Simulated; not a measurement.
**Ag (Fm-3m, 1 atom in the cell): from the cell to its phonons**

Aim: the vibrations of Ag (Fm-3m, 1 atom in the cell), their spectra, and whether the structure is stable.

Calculated with an electronic-structure code; DFT PBEsol, scalar-relativistic, plane waves, PAW.

## Step 1: Set-up

The structure is cubic, space group Fm-3m (No. 225). Conventional cell: a = 4.085 Å, b = 4.085 Å, c = 4.085 Å, α = 90.00°, β = 90.00°, γ = 90.00°. Nearest to Ag lie 12 Ag at 2.89 Å.

Coordinates:

```cif
data_structure
_symmetry_space_group_name_H-M 'Fm-3m'
_symmetry_Int_Tables_number 225
_cell_length_a 4.0855
_cell_length_b 4.0855
_cell_length_c 4.0855
_cell_angle_alpha 90.000
_cell_angle_beta 90.000
_cell_angle_gamma 90.000
_cell_volume 68.19
loop_
_atom_site_label
_atom_site_type_symbol
_atom_site_symmetry_multiplicity
_atom_site_Wyckoff_symbol
_atom_site_fract_x
_atom_site_fract_y
_atom_site_fract_z
_atom_site_occupancy
Ag1 Ag 4 a 0.00000 0.00000 0.00000 1
```

## Step 2: Relaxation

Harmonic phonons are second derivatives at a point where the forces vanish, and they are wanted at zero stress, so atoms and cell are relaxed first.

input.yaml

```yaml
crystal:
  lattice:
    - [0.0, 2.04275, 2.04275]
    - [2.04275, 0.0, 2.04275]
    - [2.04275, 2.04275, 0.0]
  atoms:
    - { symbol: Ag, position: [0.0, 0.0, 0.0] }
kpoints:
  mp_grid: { grid: [22, 22, 22] }
hamiltonian:
  xc: pbesol
scf:
  occupations: { method: gaussian, width: 0.1 }
output:
  forces: true
  stress: true
  eigenvalues: true
relax:
  adjacent_minimum: "off"
  f_tol: 0.005
  max_steps: 80
  cell: { stress_tol: 0.05 }
```

Launch:

```console
> dft run input.yaml --threads 4 --pin off --max-ram 7168MiB --backend cpu --events-out ev --progress --plain --runs-dir out
```

Numbers of over 12 decimals in the logs are rounded to 6 here.

Output:

```text
Engine: dft, aarch64-unknown-linux-gnu
Pseudopotentials: kind: paw
Pseudopotential: Ag, paw, valence charge 19, recommended cutoff 420 eV (normal), Ag.paw
Functional definition: PBEsol
  exchange = pbesol_x
  correlation = pbesol_c
Crystal: 1 atoms, lattice volume = 17.048 Å³
Basis set: ecut = 420 eV, 331 PW (Γ), exchange–correlation on 40×40×40 points (8 copies of the dense FFT grid, shifted against one another)
Bands: 14, of which v1, the nominal top of the filled ones, is band 10 counted from 1 (9 counted from 0)
Symmetry: 48 space group operations
Space group: Fm-3m (ITA 225), of the structure as read, at distance tolerance 2.6e-5 Å
k-points: 328 of 10648
Non-local potential: Ag, projectors of the file, l = 0: 3, l = 1: 2, l = 2: 2, l = 3: 1
PAW form: soft (Blöchl's): semilocal exchange-correlation on the pseudo side does not see the compensation charge
PAW frozen core: Ag, regenerated for the run's functional, and the local potential with it (the file was generated under x = pbe(κ = 0.804, μ = 0.219515), c = pbe(β = 0.066725))
PAW one-centre angular grid: Ag, 590 points (default); XC on 64 Gauss nodes
Initial density: superposition of atomic densities (neutral atoms: chi_scale 0, normalization atom), corrected by the library's trained network
Initial wavefunctions: pseudopotential atomic-orbital guess
Functional: x = pbesol(κ = 0.804, μ = 0.123457), c = pbesol(β = 0.046)
SCF iter   1: F=—  HF=-7522.251739 eV  |F-HF|=—  |Δ(HF+E_count)|=         —  Δρ=9.92e-3  dr2=1.56e-2  ethr=1.77e-3  ⟨swp⟩=4.7  Hψ=22713  notcnv=0
preconditioner: auto → none  [metal: Δε(μ)=0.055 eV  Ē_g=16.097 eV  σ=0.100 eV  W_gap=0.30  n_scr=8 (ndim 8)  ℏωp=29.8 eV  f_vac=0.000  D(μ)=0.22/eV (n_scr^D=0)  sad-step TF]
SCF iter   2: F=—  HF=-7522.247355 eV  |F-HF|=—  |Δ(HF+E_count)|=   4.38e-3  Δρ=2.74e-3  dr2=1.23e-3  ethr=8.20e-5  ⟨swp⟩=1.6  Hψ=7925  notcnv=0
SCF iter   3: F=—  HF=-7522.246999 eV  |F-HF|=—  |Δ(HF+E_count)|=   3.56e-4  Δρ=8.67e-4  dr2=4.06e-5  ethr=6.49e-6  ⟨swp⟩=2.2  Hψ=6018  notcnv=0
SCF iter   4: F=—  HF=-7522.246996 eV  |F-HF|=—  |Δ(HF+E_count)|=   2.82e-6  Δρ=1.21e-4  dr2=8.81e-7  ethr=2.14e-7  ⟨swp⟩=2.0  Hψ=7500  notcnv=0
iter 5 did not close the SCF: its close was put off for the readings that it lacked (scf_convergence_deferred on its scf_iter line)
SCF iter   5: F=-7522.246997 eV  HF=-7522.246997 eV  |F-HF|=8.59e-9  |Δ(HF+E_count)|=   3.45e-7  Δρ=1.12e-5  dr2=1.35e-8  ethr=4.64e-9  ⟨swp⟩=2.0  Hψ=7499  notcnv=0
SCF iter   6: F=-7522.246997 eV  HF=-7522.246997 eV  |F-HF|=3.09e-11  |Δ(HF+E_count)|=   1.87e-9  Δρ=5.50e-7  dr2=3.84e-11  ethr=7.11e-11  ⟨swp⟩=2.8  Hψ=15301  notcnv=0
SCF 1 converged in 6 iterations: F = -7522.246997 eV  dr2 = 3.84e-11
  greatest PAW one-centre occupation: 1.001 electrons in one spin orbital (limit 2), on the Ag atom at site 0 (counted from 0), in its partial waves of l = 0
relax step   1: F+E_penalty+E_count = -7522.24699669 eV  Δ(F+E_penalty+E_count) = +0.000e0 eV  max|allowed force component| = 0.000e0 eV/Å  Δτ_max = 0.0000 Å  P = -2.578 GPa  Ω = 17.048 Å³  (6 SCF iters, dr2 threshold 1.00e-7 eV, accepted)
Crystal: 1 atoms, lattice volume = 16.332 Å³
Initial density: handed on by an earlier stage of this run
Initial wavefunctions: those handed on with the density
iter 1 solved again at ethr=2.20e-5 eV; its pass at ethr=3.10e-3 eV (dr2=4.17e-3 eV) is discarded
SCF iter   1: F=—  HF=-7522.249091 eV  |F-HF|=—  |Δ(HF+E_count)|=         —  Δρ=4.57e-3  dr2=3.73e-3  ethr=2.20e-5  ⟨swp⟩=1.0  Hψ=30574  notcnv=0
preconditioner: auto → none  [metal: Δε(μ)=0.034 eV  Ē_g=16.581 eV  σ=0.100 eV  W_gap=0.19  n_scr=8 (ndim 8)  ℏωp=30.5 eV  f_vac=0.000  D(μ)=0.22/eV (n_scr^D=0)]
SCF iter   2: F=—  HF=-7522.248211 eV  |F-HF|=—  |Δ(HF+E_count)|=   8.79e-4  Δρ=2.66e-3  dr2=6.16e-4  ethr=1.96e-5  ⟨swp⟩=2.1  Hψ=6535  notcnv=0
SCF iter   3: F=—  HF=-7522.248030 eV  |F-HF|=—  |Δ(HF+E_count)|=   1.81e-4  Δρ=7.18e-4  dr2=4.05e-5  ethr=3.24e-6  ⟨swp⟩=2.5  Hψ=7146  notcnv=0
SCF iter   4: F=—  HF=-7522.247983 eV  |F-HF|=—  |Δ(HF+E_count)|=   4.70e-5  Δρ=5.67e-5  dr2=1.69e-7  ethr=2.13e-7  ⟨swp⟩=1.9  Hψ=5738  notcnv=0
SCF iter   5: F=-7522.247983 eV  HF=-7522.247983 eV  |F-HF|=2.96e-10  |Δ(HF+E_count)|=   7.04e-8  Δρ=5.18e-6  dr2=2.25e-9  ethr=5.26e-10  ⟨swp⟩=5.0  Hψ=19837  notcnv=0
SCF 2 converged in 5 iterations: F = -7522.247983 eV  dr2 = 2.25e-9
relax step   2: F+E_penalty+E_count = -7522.24798349 eV  Δ(F+E_penalty+E_count) = -9.868e-4 eV  max|allowed force component| = 0.000e0 eV/Å  Δτ_max = 0.0000 Å  P = +2.468 GPa  Ω = 16.332 Å³  energy of the carried Pulay correction = +1.976e-4 eV  (5 SCF iters, dr2 threshold 1.00e-7 eV, accepted)
Crystal: 1 atoms, lattice volume = 16.674 Å³
iter 1 solved again at ethr=4.42e-6 eV; its pass at ethr=3.10e-3 eV (dr2=8.41e-4 eV) is discarded
SCF iter   1: F=—  HF=-7522.250596 eV  |F-HF|=—  |Δ(HF+E_count)|=         —  Δρ=2.21e-3  dr2=9.06e-4  ethr=4.42e-6  ⟨swp⟩=1.3  Hψ=29899  notcnv=0
preconditioner: auto → none  [metal: Δε(μ)=0.057 eV  Ē_g=16.421 eV  σ=0.100 eV  W_gap=0.31  n_scr=8 (ndim 8)  ℏωp=30.2 eV  f_vac=0.000  D(μ)=0.22/eV (n_scr^D=0)]
SCF iter   2: F=—  HF=-7522.250387 eV  |F-HF|=—  |Δ(HF+E_count)|=   2.10e-4  Δρ=1.31e-3  dr2=1.54e-4  ethr=4.42e-6  ⟨swp⟩=2.1  Hψ=6506  notcnv=0
SCF iter   3: F=—  HF=-7522.250330 eV  |F-HF|=—  |Δ(HF+E_count)|=   5.65e-5  Δρ=3.54e-4  dr2=1.04e-5  ethr=8.08e-7  ⟨swp⟩=2.4  Hψ=7078  notcnv=0
SCF iter   4: F=—  HF=-7522.250327 eV  |F-HF|=—  |Δ(HF+E_count)|=   3.24e-6  Δρ=3.09e-5  dr2=5.35e-8  ethr=5.26e-10  ⟨swp⟩=3.3  Hψ=18159  notcnv=0
SCF iter   5: F=-7522.250327 eV  HF=-7522.250327 eV  |F-HF|=1.27e-10  |Δ(HF+E_count)|=   1.63e-8  Δρ=1.50e-6  dr2=7.85e-11  ethr=2.82e-10  ⟨swp⟩=1.0  Hψ=13641  notcnv=0
SCF 3 converged in 5 iterations: F = -7522.250327 eV  dr2 = 7.85e-11
relax step   3: F+E_penalty+E_count = -7522.25032707 eV  Δ(F+E_penalty+E_count) = -2.344e-3 eV  max|allowed force component| = 0.000e0 eV/Å  Δτ_max = 0.0000 Å  P = -0.128 GPa  Ω = 16.674 Å³  energy of the carried Pulay correction = +1.020e-4 eV  (5 SCF iters, dr2 threshold 1.00e-7 eV, accepted)
[...]
relax step   4: F+E_penalty+E_count = -7522.25033912 eV  Δ(F+E_penalty+E_count) = -1.205e-5 eV  max|allowed force component| = 0.000e0 eV/Å  Δτ_max = 0.0000 Å  P = -0.003 GPa  Ω = 16.657 Å³  energy of the carried Pulay correction = +1.069e-4 eV  (3 SCF iters, dr2 threshold 4.07e-8 eV, accepted)
Initial wavefunctions: pseudopotential atomic-orbital guess (no wavefunctions were taken with the density)
iter 1 solved again at ethr=4.75e-8 eV; its pass at ethr=3.10e-3 eV (dr2=9.03e-6 eV) is discarded
SCF iter   1: F=—  HF=-7522.250230 eV  |F-HF|=—  |Δ(HF+E_count)|=         —  Δρ=6.47e-5  dr2=1.51e-7  ethr=4.75e-8  ⟨swp⟩=2.8  Hψ=33909  notcnv=0
preconditioner: auto → none  [metal: Δε(μ)=0.061 eV  Ē_g=16.413 eV  σ=0.100 eV  W_gap=0.33  n_scr=8 (ndim 8)  ℏωp=30.2 eV  f_vac=0.000  D(μ)=0.22/eV (n_scr^D=0)]
SCF iter   2: F=—  HF=-7522.250225 eV  |F-HF|=—  |Δ(HF+E_count)|=   4.95e-6  Δρ=2.71e-5  dr2=3.75e-8  ethr=7.96e-10  ⟨swp⟩=2.5  Hψ=7789  notcnv=0
SCF iter   3: F=—  HF=-7522.250225 eV  |F-HF|=—  |Δ(HF+E_count)|=  9.63e-10  Δρ=1.25e-5  dr2=1.62e-8  ethr=1.98e-10  ⟨swp⟩=2.1  Hψ=6182  notcnv=0
SCF iter   4: F=—  HF=-7522.250225 eV  |F-HF|=—  |Δ(HF+E_count)|=   4.77e-9  Δρ=1.48e-6  dr2=5.81e-11  ethr=8.54e-11  ⟨swp⟩=2.6  Hψ=7351  notcnv=0
SCF iter   5: F=-7522.250225 eV  HF=-7522.250225 eV  |F-HF|=0.00e0  |Δ(HF+E_count)|=  1.39e-10  Δρ=4.63e-8  dr2=1.55e-13  ethr=1.00e-12  ⟨swp⟩=4.9  Hψ=16393  notcnv=0
SCF 5 converged in 5 iterations: F = -7522.250225 eV  dr2 = 1.55e-13
relax step   5: F+E_penalty+E_count = -7522.25022461 eV  Δ(F+E_penalty+E_count) = +1.145e-4 eV  max|allowed force component| = 0.000e0 eV/Å  Δτ_max = 0.0000 Å  P = +0.004 GPa  Ω = 16.657 Å³  stress off target by 4.33e-3 GPa  SCF on the basis re-selected at this cell (its energy is not comparable with the rows above)  (5 SCF iters)
basis re-selected at this cell: Δ(F+E_penalty+E_count) = +1.145e-4 eV, ΔP = +0.007 GPa vs the last step (what re-selecting the basis moved, of the pressure what is left beyond the Pulay correction that the steps carried, after the strain that the cell walked since its last selection, with what the two solves' SCF thresholds leave and, on support functions, any second-order correction that the steps lacked; it is no measure of the basis error at this ecutwfc). This SCF's stress stands 4.33e-3 GPa from its target on what of the cell is left free (relax.cell.stress_tol is 5.00e-2 GPa) and its largest allowed force component is 0.00e0 eV/Å (relax.f_tol is 5.00e-3 eV/Å): [rest of the remark cut]
SCF converged after 5 iterations
Free energy (F): -7522.250225 eV
Harris-Foulkes:  -7522.250225 eV  (|F-HF|=0.00e0)
Internal energy: -7522.249128 eV  (E = F + TS)
E sigma→0 (E₀):  -7522.249676 eV
Entropy (-TS):   -0.001097 eV (-1.097 meV/atom)
Fermi energy:    17.716343 eV
--- Per-component energies (eV) ---
  E_band       = -227.754729
  E_kinetic    = 527.471300
  E_local      = -2157.308883  (includes V_loc(G=0)·N_el)
  E_nonlocal   = 82.418713
  E_hartree    = 982.620900
  E_xc         = -183.853016
  E_vxc        = -234.597843  (∫ρ·V_xc dr)
  E_paw        = -3834.422259  (= ΣΔE_a)
  E_vpaw       = -410.980096  (= ΣTr[D̂ρ^β])
  E_aug_tail   = 0.000298  (compensation charges beyond the density's cutoff)
  E_ewald      = -2939.498920
  E_core_change = 0.322739  (= ΣΔE_core)
  E_smearing   = -0.001097  (= −TS)
  E_closure    = 0.000000  (closes the sum)
  Σ components = -7522.250225   (vs F -7522.250225, Δ=0.00e0)
--- Forces (eV/Å), atoms counted from 1 ---
  atom   1  Ag    -0.00000000     0.00000000    -0.00000000
  max |Σ_I F_I| component: 5.75e-32 eV/Å
--- Stress (GPa, compression-positive) ---
        0.004330      -0.000000      -0.000000
        0.000000       0.004330      -0.000000
       -0.000000      -0.000000       0.004330
  P = ⅓ Tr σ = 0.0043 GPa (0.043 kbar)
--- Band table (eV; the first three rows and the last of 328) ---
  k-point 0: bands = [... 6 lower, 12.8693, 12.8693, 13.9654, 13.9654, 33.5812, 37.2968, 37.2968, 37.2968]
  k-point 1: bands = [... 6 lower, 12.8885, 12.8885, 13.9577, 13.9577, 33.6068, 36.7276, 37.3330, 37.3330]
  k-point 2: bands = [... 6 lower, 12.9411, 12.9411, 13.9395, 13.9395, 33.5917, 35.5448, 37.4310, 37.4310]
  k-point 327: bands = [... 6 lower, 12.7996, 13.9875, 15.0213, 23.1464, 24.2871, 24.7937, 26.0494, 39.6620]
--- Relaxed structure (4 steps of the walk, 4 accepted, 1 SCFs on fresh bases) ---
  F+E_penalty+E_count = -7522.25022461 eV   max|allowed force component| = 0.000e0 eV/Å   (the final SCF, on the basis selected at the relaxed cell)
  cell:  # Å, volume = 16.6566 Å³
    - [0, 2.026992, 2.026992]
    - [2.026992, 0, 2.026992]
    - [2.026992, 2.026992, 0]
  atoms:
    - { symbol: Ag, position: [0.0, 0.0, 0.0] }
```

The job ended after 4.7 s (4 threads of Arm Neoverse V2, shared host; peak memory 0.37 GiB).

Relaxation path:

| step | energy less that of the first step (eV) | largest force component (eV/Å) | pressure (GPa) | volume (Å³) |
| --- | --- | --- | --- | --- |
| 1 | 0.0000 | 0.0000 | -2.58 | 17.05 |
| 2 | -0.0010 | 0.0000 | 2.47 | 16.33 |
| 3 | -0.0033 | 0.0000 | -0.13 | 16.67 |
| 4 | -0.0033 | 0.0000 | 0.00 | 16.66 |
| 5* | -0.0032 | 0.0000 | 0.00 | 16.66 |

Relaxation steps marked * repeat the geometry before them on a plane-wave basis chosen anew for their cell, so energy and pressure can jump there.

| conventional cell, symmetrised | before | after | change |
| --- | --- | --- | --- |
| a (Å) | 4.085 | 4.054 | -0.8 % |
| b (Å) | 4.085 | 4.054 | -0.8 % |
| c (Å) | 4.085 | 4.054 | -0.8 % |
| volume (Å³/atom) | 17.05 | 16.66 | -2.3 % |

The relaxed structure:

```xyz
1
Lattice="0.0000 2.0270 2.0270 2.0270 0.0000 2.0270 2.0270 2.0270 0.0000" Properties=species:S:1:pos:R:3 pbc="T T T"
Ag    0.0000    0.0000    0.0000
```

Numbers from this step:

```yaml
pressure: 0.004330 GPa
volume_per_atom: 16.66 Å³
gap_on_the_k_mesh: 0 eV
```

In this step the volume went from 17.05 to 16.66 Å³/atom.

## Step 3: Relaxing to small forces for the phonons

Phonons need a cell at rest on their own settings, so the relaxation is repeated with tight tolerances on forces and stress on the k mesh and occupations of the first response run.

input.yaml

```yaml
crystal:
  lattice:
    - [0.0, 2.0269917489, 2.0269917489]
    - [2.0269917489, 0.0, 2.0269917489]
    - [2.0269917489, 2.0269917489, 0.0]
  atoms:
    - { symbol: Ag, position: [0.0, 0.0, 0.0] }
kpoints:
  mp_grid: { grid: [24, 24, 24] }
hamiltonian:
  xc: pbesol
scf:
  occupations: { method: methfessel_paxton, width: 0.2 }
output:
  forces: true
  stress: true
  eigenvalues: true
relax:
  adjacent_minimum: "off"
  f_tol: 0.001
  max_steps: 60
  cell: { stress_tol: 0.01 }
```

Output:

```text
[...]
Crystal: 1 atoms, lattice volume = 16.657 Å³
Basis set: ecut = 420 eV, 331 PW (Γ), exchange–correlation on 40×40×40 points (8 copies of the dense FFT grid, shifted against one another)
Bands: 14, of which v1, the nominal top of the filled ones, is band 10 counted from 1 (9 counted from 0)
Symmetry: 48 space group operations
[...]
k-points: 413 of 13824
[...]
k-point 2: bands = [... 6 lower, 12.9358, 12.9358, 13.9486, 13.9486, 33.6185, 35.7584, 37.4215, 37.4215]
  k-point 412: bands = [... 6 lower, 12.5713, 13.9702, 15.0276, 23.7232, 23.7232, 24.8130, 26.0168, 40.4062]
--- Relaxed structure (3 steps of the walk, 3 accepted, 1 SCFs on fresh bases) ---
[...]
cell:  # Å, volume = 16.6512 Å³
    - [0, 2.026775, 2.026775]
    - [2.026775, 0, 2.026775]
    - [2.026775, 2.026775, 0]
  atoms:
    - { symbol: Ag, position: [0.0, 0.0, 0.0] }
[key lines of the parts left out:]
SCF converged after 4 iterations
Free energy (F): -7522.249473 eV
Fermi energy:    17.736014 eV
P = ⅓ Tr σ = -0.0001 GPa (-0.001 kbar)
```

Run time: 4.4 s. Hardware: 4 threads; peak memory 0.38 GiB.

Little changed from the start: no atom moved by 0.005 Å and no cell edge by 0.1 %.

This step gave:

```
pressure        : -8.46e-5 GPa
volume per atom : 16.65 Å³
```

The forces vanish by symmetry and the pressure is 0.000 GPa, within the tolerances set. The cell now holds 16.65 Å³/atom.

[end of part 1 of 2]

[Logs are printed without paths, hosts, clocks, repeated set-up lines and the standing remarks that a program may print on its own settings, such as how far it seeks lower states.]

[Hosts, paths, dates, database ids (printed as entryN), source tags and the programs' standing remarks are cut or masked in the printed files.]
